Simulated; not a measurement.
# BiS (model structure): what the settings do to the optical spectrum

Settings are changed, step by step, from a base run on BiS (model structure). The cell was made here by substitution or stacking, whether or not such a phase is known.

Method: DFT, PBE, plane-wave PAW, default files, scalar-relativistic, independent-particle optical response without local fields.

**1. The structure**

The cell holds 4 atoms: 2 Bi and 2 S. Its edges and angles: a = 4.041 Å, b = 4.041 Å, c = 30.243 Å, α = 90.0°, β = 90.0°, γ = 87.2°. All Se replaced by S in a single layer of BiSe. Vacuum lies along c. The height across the vacuum is the one that the program set for its solve, not the one typed.

**2. Relaxation**

The structure was built or cut out here, so it is relaxed before any spectrum is computed.

This step: DFT, PBE, plane-wave PAW, default files, scalar-relativistic, relaxation.

Input file input.yaml:

```yaml
crystal:
  lattice:
    - [4.04101305, 0.0, 0.0]
    - [0.20037739, 4.03604204, 0.0]
    - [0.0, 0.0, 19.3923721]
  atoms:
    - { symbol: Bi, position: [0.0, 0.0, 0.58306069] }
    - { symbol: Bi, position: [0.44455791, 0.44455791, 0.41693931] }
    - { symbol: S, position: [0.96915538, 0.96915538, 0.44557899] }
    - { symbol: S, position: [0.47540253, 0.47540253, 0.55442101] }
  periodic: [true, true, false]
kpoints:
  mp_grid: { grid: [7, 7, 1] }
scf:
  occupations: { method: fermi_dirac, width: 0.05 }
hamiltonian:
  xc: pbe
  pseudopotentials: { kind: paw }
output:
  forces: true
  stress: true
relax:
  f_tol: 0.02
  max_steps: 50
  cell: {}
```

On the command line:

```bash
> dft run input.yaml --threads 4 --pin off --max-ram 8192MiB --backend cpu --events-out ev --progress --plain --runs-dir out
```

Numbers of over 12 decimals in the logs are rounded to 6 here.

What it wrote:

```text
[...]
cell:  # Å, volume = 482.7741 Å³
    - [3.994698, -0.079586, 0]
    - [0.118593, 3.993730, 0]
    - [0, 0, 30.242975]
  atoms:
    - { symbol: Bi, position: [-0.00736717, -0.00736717, 0.378280] }
    - { symbol: Bi, position: [0.451925, 0.451925, 0.262939] }
    - { symbol: S, position: [0.988355, 0.988355, 0.279157] }
    - { symbol: S, position: [0.456203, 0.456203, 0.362062] }
[key lines of the parts left out:]
SCF converged after 6 iterations
Free energy (F): -26597.259566 eV
Fermi energy:    -3.800849 eV
P = ½ c Tr σ = 0.0169 N/m
```

Run time: 92 s. Hardware: 4 threads of AMD EPYC 7R43, shared host; peak memory 0.89 GiB.

With the open boundary the program solves in a cell lengthened to 30.2 Å along the normal; volumes below are of that cell.

The steps of the relaxation:

```
step  energy less that of the first step (eV)  largest force component (eV/Å)  volume (Å³)
   1                                   0.0000                          0.8291       493.25
   2                                  -0.1659                          0.0939       501.26
   3                                  -0.1866                          0.0670       498.99
   4                                  -0.1954                          0.0542       495.87
   5                                  -0.2017                          0.0925       492.21
   6                                  -0.1740                          0.1933       467.65
   7                                  -0.2158                          0.0725       484.62
   8                                  -0.2178                          0.0490       480.17
   9                                  -0.2199                          0.0042       482.52
  10                                  -0.2196                          0.0241       483.43
  11                                  -0.2200                          0.0108       483.08
  12                                  -0.2201                          0.0027       482.77
 13*                                  -0.2197                          0.0028       482.77
```

Relaxation steps marked * repeat the geometry before them on a plane-wave basis chosen anew for their cell, so energy and pressure can jump there. Relaxation steps 6, 10 were tried and not accepted.

Forces are held to the 4 operations that the run works with; a distortion that breaks them can't arise in this run.

```
cell as run  before  after  change
      a (Å)   4.041  3.995  -1.1 %
      b (Å)   4.041  3.995  -1.1 %
      γ (°)   87.16  89.44  +2.6 %
```

The atoms that moved most (Å, along periodic axes as changes of fractional coordinates times the final cell, across vacuum about the mean position):

```
atom      dx      dy      dz  length
  S3   0.079   0.075  -0.198   0.226
  S4  -0.079  -0.075   0.198   0.226
 Bi1  -0.030  -0.029   0.133   0.140
 Bi2   0.030   0.029  -0.133   0.140
```

The relaxed structure:

```xyz
4
Lattice="3.9947 -0.0796 0.0000 0.1186 3.9937 0.0000 0.0000 0.0000 30.2430" Properties=species:S:1:pos:R:3
Bi   -0.0303   -0.0288   11.4403
Bi    1.8589    1.7689    7.9521
S     4.0654    3.8686    8.4425
S     1.8765    1.7856   10.9498
```

The relaxation ends with a largest force component of 0.0028 eV/Å.

**3. Spectrum**

The spectrum is a sum over vertical transitions between filled and empty bands at the fixed density, so many empty bands are needed.

This step: DFT, PBE, plane-wave PAW, default files, scalar-relativistic, independent-particle optical response without local fields.

Input file input.yaml:

```yaml
crystal:
  lattice:
    - [3.9946976039, -0.0795857477, 0.0]
    - [0.1185929494, 3.9937299045, 0.0]
    - [0.0, 0.0, 18.49]
  atoms:
    - { symbol: Bi, position: [-0.0073671738, -0.0073671738, 0.5943283071] }
    - { symbol: Bi, position: [0.4519250838, 0.4519250838, 0.4056716929] }
    - { symbol: S, position: [0.9883551868, 0.9883551868, 0.432198063] }
    - { symbol: S, position: [0.4562027232, 0.4562027232, 0.567801937] }
kpoints:
  mp_grid: { grid: [9, 9, 1] }
scf:
  occupations: { method: fermi_dirac, width: 0.1 }
hamiltonian:
  xc: pbe
  pseudopotentials: { kind: paw }
output:
  optics:
    e_range: [0, 10]
    de: 0.05
    sigma: 0.1
    drude_damping: 0.1
    nscf_kmesh: { grid: [16, 16, 1] }
    bands: { spectra_wanted_up_to: 10 }
```

What it wrote:

```text
[...]
Crystal: 4 atoms, lattice volume = 295.159 Å³
Basis set: ecut = 420 eV, 5785 PW (Γ)
Bands: 26, of which v1, the nominal top of the filled ones, is band 21 counted from 1 (20 counted from 0)
[...]
k-points: 25 of 81
[...]
SCF 1 converged in 10 iterations: F = -26597.284230 eV  dr2 = 2.15e-12
[...]
SCF converged after 10 iterations
Free energy (F): -26597.284230 eV
[...]
Fermi energy:    0.976170 eV
[...]
(head of the table of spectra)
# intraband_term = drude
# n_periodic_directions = 2
# eps1_interband_at_0(xx yy zz xy xz yz) = 57.829467 58.751391 7.281669 -9.284792 -1.697979 -1.615771
# eps1_interband_at_0_completed(xx yy zz) = 57.874550 58.796485 7.327445
# k_sum = mesh_cells
# eps2_relative_error = 0.0020
# drude_weight_relative_error = 0.0029
# eps1_interband_at_0_relative_error = 0.0065
# f_sum_interband_n_eff(xx yy zz) = 25.503577 25.499722 26.622124
# f_sum_interband_n_eff_momentum_only(xx yy zz) = 22.511453 22.505253 23.556728
# fermi_ev = 0.949736
# fermi_mp_grid = 16 16 1
# fermi_mp_shift = 0 0 0
# occupation_method = fermi_dirac
# smearing_width_ev = 1e-1
# drude_damping_ev = 1e-1
# drude_plasma_energy_squared_ev2(xx yy zz xy xz yz) = 6.024588 6.037614 0.000000 -0.131189 0.000000 0.000000
# drude_plasma_energy_ev(xx yy zz) = 2.454504 2.457156 0.000000
# f_sum_intraband_n_eff(xx yy zz) = 1.289642 1.292430 0.000000
# f_sum_n_eff(xx yy zz) = 26.793219 26.792152 26.622124 of n_electrons = 42.000000
```

Elapsed: 2.3 min, on 4 threads; peak memory 2.4 GiB; 8.7 min of CPU time.

This step gave:

| Item | Value |
| --- | --- |
| strongest absorbance peak | 3.329 eV |
| peak absorbance | 20.60 % |
| bands summed | 75 |
| spectra valid up to | 16.59 eV |
| program's estimate of the k-sum error in Im epsilon | 0.2 % |
| electrons in the f-sum | 26.79 |

The absorbance of the free sheet, E ∥ x or y has structure finer than the step of the table below, so its rows give means over 0.5 eV, whole bins alone (the curve runs from 0.3 to 10 eV). Peaks (eV: height): 1.10: 16.3, 3.35: 20.5, 5.70: 12.3, 8.60: 11.6.

Absorbance of the free sheet, E ∥ x or y against photon energy; means over each step:

```
photon energy (eV)  absorbance of the free sheet, E ∥ x or y (%)
               1.0                                          14.3
               1.5                                          7.44
               2.0                                          4.30
               2.5                                          12.8
               3.0                                          18.8
               3.5                                          17.7
               4.0                                          12.0
               4.5                                          8.72
               5.0                                          7.70
               5.5                                          9.46
               6.0                                          9.14
               6.5                                          6.59
               7.0                                          5.89
               7.5                                          5.49
               8.0                                          6.57
               8.5                                          9.55
               9.0                                          7.96
               9.5                                          6.89
```

**4. Functional PBEsol**

The cell stays as it is, so only the potential changes with the functional.

This step: DFT, PBEsol, plane-wave PAW, default files, scalar-relativistic, independent-particle optical response without local fields.

Edit input.yaml of step 3 so:

```diff
@@ -15,3 +15,3 @@
 hamiltonian:
-  xc: pbe
+  xc: pbesol
   pseudopotentials: { kind: paw }
```

What it wrote:

```text
[...]
Crystal: 4 atoms, lattice volume = 295.159 Å³
Basis set: ecut = 420 eV, 5785 PW (Γ)
Bands: 26, of which v1, the nominal top of the filled ones, is band 21 counted from 1 (20 counted from 0)
[...]
k-points: 25 of 81
[...]
SCF 1 converged in 10 iterations: F = -26253.869206 eV  dr2 = 6.60e-12
[...]
SCF converged after 10 iterations
Free energy (F): -26253.869206 eV
[...]
Fermi energy:    0.856655 eV
[...]
(head of the table of spectra)
# intraband_term = drude
# n_periodic_directions = 2
[...]
# eps1_interband_at_0_completed(xx yy zz) = 58.186434 59.075193 7.190202
# k_sum = mesh_cells
# eps2_relative_error = 0.0022
# drude_weight_relative_error = 0.0037
# eps1_interband_at_0_relative_error = 0.0058
# f_sum_interband_n_eff(xx yy zz) = 25.509877 25.505587 26.697491
# f_sum_interband_n_eff_momentum_only(xx yy zz) = 22.481762 22.474897 23.592958
# fermi_ev = 0.830399
# fermi_mp_grid = 16 16 1
# fermi_mp_shift = 0 0 0
# occupation_method = fermi_dirac
# smearing_width_ev = 1e-1
# drude_damping_ev = 1e-1
[...]
# drude_plasma_energy_ev(xx yy zz) = 2.514529 2.517676 0.000000
# f_sum_intraband_n_eff(xx yy zz) = 1.353490 1.356880 0.000000
# f_sum_n_eff(xx yy zz) = 26.863367 26.862467 26.697491 of n_electrons = 42.000000
```

The job ended after 2.2 min (4 threads; peak memory 2.4 GiB; 8.5 min of CPU time).

Numbers from this step:

| Quantity | Value |
| --- | --- |
| strongest absorbance peak | 3.272 eV |
| peak absorbance | 20.28 % |
| spectra valid up to | 16.63 eV |
| program's estimate of the k-sum error in Im epsilon | 0.22 % |
| electrons in the f-sum | 26.86 |

The absorbance of the free sheet has structure finer than the step of the table below, so its rows give means over 0.5 eV, whole bins alone (the curve runs from 0.3 to 10 eV). Peaks (eV: height): base run 1.10: 16.3, 3.35: 20.5, 5.70: 12.3, 8.60: 11.6; functional PBEsol 1.05: 16.8, 3.25: 20.2, 5.65: 12.5, 8.50: 11.2.

The runs together. The absorbance of the free sheet by photon energy; means over each step:

```
photon energy (eV)  base run (%)  functional PBEsol (%)
               1.0          14.3                   14.8
               1.5          7.44                   7.59
               2.0          4.30                   4.87
               2.5          12.8                   14.3
               3.0          18.8                   18.9
               3.5          17.7                   16.8
               4.0          12.0                   11.4
               4.5          8.72                   8.29
               5.0          7.70                   7.58
               5.5          9.46                   10.0
               6.0          9.14                   8.78
               6.5          6.59                   6.85
               7.0          5.89                   5.86
               7.5          5.49                   5.64
               8.0          6.57                   6.91
               8.5          9.55                   9.80
               9.0          7.96                   7.57
               9.5          6.89                   6.57
```

The strongest peak goes from 3.33 to 3.27 eV, at about the same cost.

**5. Functional r2SCAN**

Against step 3, at the same geometry, the functional and the cutoff change.

One rung up from the GGA: a meta-GGA.

This step: DFT, r2SCAN, plane-wave PAW, default files, scalar-relativistic, independent-particle optical response without local fields.

Edit input.yaml of step 4 so:

```diff
@@ -15,3 +15,3 @@
 hamiltonian:
-  xc: pbesol
+  xc: r2scan
   pseudopotentials: { kind: paw }
```

Total energies of two functionals don't compare. The cutoff isn't typed and follows the default for these files.

What it wrote:

```text
[...]
Crystal: 4 atoms, lattice volume = 295.159 Å³
Basis set: ecut = 500 eV, 7531 PW (Γ), exchange–correlation on 120×120×540 points (64 copies of the dense FFT grid, shifted against one another)
Bands: 26, of which v1, the nominal top of the filled ones, is band 21 counted from 1 (20 counted from 0)
[...]
k-points: 25 of 81
[...]
SCF 1 converged in 10 iterations: F = -26633.732233 eV  dr2 = 8.47e-12
[...]
SCF converged after 10 iterations
Free energy (F): -26633.732233 eV
[...]
Fermi energy:    0.936186 eV
[...]
(head of the table of spectra)
# intraband_term = drude
# n_periodic_directions = 2
[...]
# eps1_interband_at_0_completed(xx yy zz) = 54.647716 55.767615 6.971182
# k_sum = mesh_cells
# eps2_relative_error = 0.0023
# drude_weight_relative_error = 0.0061
# eps1_interband_at_0_relative_error = 0.0066
# f_sum_interband_n_eff(xx yy zz) = 26.849763 26.847268 27.762562
# f_sum_interband_n_eff_momentum_only(xx yy zz) = 21.533621 21.529326 22.273364
# fermi_ev = 0.906622
# fermi_mp_grid = 16 16 1
# fermi_mp_shift = 0 0 0
# occupation_method = fermi_dirac
# smearing_width_ev = 1e-1
# drude_damping_ev = 1e-1
[...]
# drude_plasma_energy_ev(xx yy zz) = 2.297507 2.298702 0.000000
# f_sum_intraband_n_eff(xx yy zz) = 1.129940 1.131116 0.000000
# f_sum_n_eff(xx yy zz) = 27.979703 27.978384 27.762562 of n_electrons = 42.000000
```

Elapsed: 3.6 min, on 4 threads; peak memory 3.2 GiB; 14 min of CPU time.

Numbers from this step:

| Quantity | Value |
| --- | --- |
| strongest absorbance peak | 3.651 eV |
| peak absorbance | 21.10 % |
| spectra valid up to | 17.16 eV |
| program's estimate of the k-sum error in Im epsilon | 0.23 % |
| electrons in the f-sum | 27.98 |

The absorbance of the free sheet has structure finer than the step of the table below, so its rows give means over 0.5 eV, whole bins alone (the curve runs from 0.3 to 10 eV). Peaks (eV: height): base run 1.10: 16.3, 3.35: 20.5, 5.70: 12.3, 8.60: 11.6; functional r2SCAN 0.60: 14.2, 1.15: 14.2, 3.65: 21.1, 6.15: 12.5, 9.15: 11.5.

The runs together. Absorbance of the free sheet against photon energy; means over each step:

```
photon energy (eV)  base run (%)  functional r2SCAN (%)
               1.0          14.3                   13.1
               1.5          7.44                   8.41
               2.0          4.30                   3.70
               2.5          12.8                   6.32
               3.0          18.8                   17.6
               3.5          17.7                   20.1
               4.0          12.0                   16.1
               4.5          8.72                   11.1
               5.0          7.70                   8.57
               5.5          9.46                   7.79
               6.0          9.14                   9.82
               6.5          6.59                   8.66
               7.0          5.89                   6.55
               7.5          5.49                   5.85
               8.0          6.57                   5.44
               8.5          9.55                   6.35
               9.0          7.96                   8.78
               9.5          6.89                   8.92
```

The strongest peak goes from 3.33 to 3.65 eV, at 1.6 times the base run's time.

**6. The ladder**

Times are for 4 threads of AMD EPYC 7R43, shared host. The runs compared:

```
no.                run  strongest absorbance peak (eV)     time  memory (GiB)
  1           spectrum                           3.329  2.3 min           2.4
  2  functional PBEsol                           3.272  2.2 min           2.4
  3  functional r2SCAN                           3.651  3.6 min           3.2
```

**7. Outcome**

| Item | Value |
| --- | --- |
| strongest absorbance peak | 3.33 eV |
| peak absorbance | 20.6 % |

What this shows: In the base run the highest peak of the absorbance, the carriers’ rise at the lowest energies apart, is 20.6 % of normally incident light, at 3.33 eV (E ∥ x, up to 10 eV). The carriers' damping of 0.1 eV is typed, not computed; it shapes the response at the lowest energies. Spin-orbit coupling is left out although heavy atoms are present. In the base run the cell is 18.5 Å high, and the in-plane polarisability is (ε − 1) times that height over 4π; a run in another cell uses its own height. The Fermi-Dirac width of 0.1 eV acts as an electron temperature of 1200 K in the carriers' term. Besides steps told in other documents, this task had 2 steps that ran out of time; those not told in a step above aren't shown.

[Logs are printed without paths, hosts, clocks, repeated set-up lines and the standing remarks that a program may print on its own settings, such as how far it seeks lower states.]

[Hosts, paths, dates, database ids (printed as entryN), source tags and the programs' standing remarks are cut or masked in the printed files.]
